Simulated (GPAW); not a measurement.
NH4Br (P-43m), treated twice.

```xyz
6
Lattice="4.0000 0.0000 0.0000 0.0000 4.0000 0.0000 0.0000 0.0000 4.0000" Properties=species:S:1:pos:R:3 pbc="T T T"
H     0.5920    0.5920    0.5920
H     0.5920    3.4080    3.4080
H     3.4080    3.4080    0.5920
H     3.4080    0.5920    3.4080
Br    2.0000    2.0000    2.0000
N     0.0000    0.0000    0.0000
```

The cell and positions come from the Crystallography Open Database and are kept as given unless a step says otherwise.

The first (GPAW, G0W0 on LDA, PAW, 4×4×4 mesh, 191 bands, screening to 120 eV, Godby-Needs plasmon pole) moved the gap on the mesh from 3.94 eV to 6.40 eV.

Q: What gap does the second give (GPAW, G0W0 on LDA, extrapolated in the cutoff, PAW, 4×4×4 mesh, screening to 200 eV, Godby-Needs plasmon pole)?

6.52 eV, that is +0.13 eV from the first. 

These stock PAW sets were not made for GW; the filled d or f shell of Br lies in the frozen core, which bears on start and correction.

In the G0W0, extrapolated in the cutoff run levels were corrected at 2 k points alone, so a gap called «on the mesh» is the least over those, and an edge elsewhere would be missed.

Wall times in the study that this comes from, which may hold more runs than are used here (GPAW, LDA, H4BrN, 6 atoms, cutoff 600 eV), all on 4 MPI ranks of Arm Neoverse V1, shared host:

| run | k-mesh | bands | screening cutoff | frequencies | wall time |
| --- | --- | --- | --- | --- | --- |
| SCF | 6×6×6 | – | – | – | 6 s |
| states at fixed density | 4×4×4 | 421 | – | – | 35 s |
| G0W0 | 4×4×4 | 191 | 120 eV | plasmon pole | 64 s |
| G0W0 | 4×4×4 | – | 200 eV | plasmon pole | 9.8 min |

Each time is that of one step. Some steps read the files of earlier runs, which need not all be listed here.

[Paths, hosts, dates, memory and timing lines, banners, echoed tables and standing remarks are left out of the program output.]

[Logs are printed without paths, hosts, clocks, repeated set-up lines and the standing remarks that a program may print on its own settings, such as how far it seeks lower states.]

[Runs of the session that timed out or met a known fault of the program may be left out.]

[Hosts, paths, dates, database ids (printed as entryN), source tags and the programs' standing remarks are cut or masked in the printed files.]
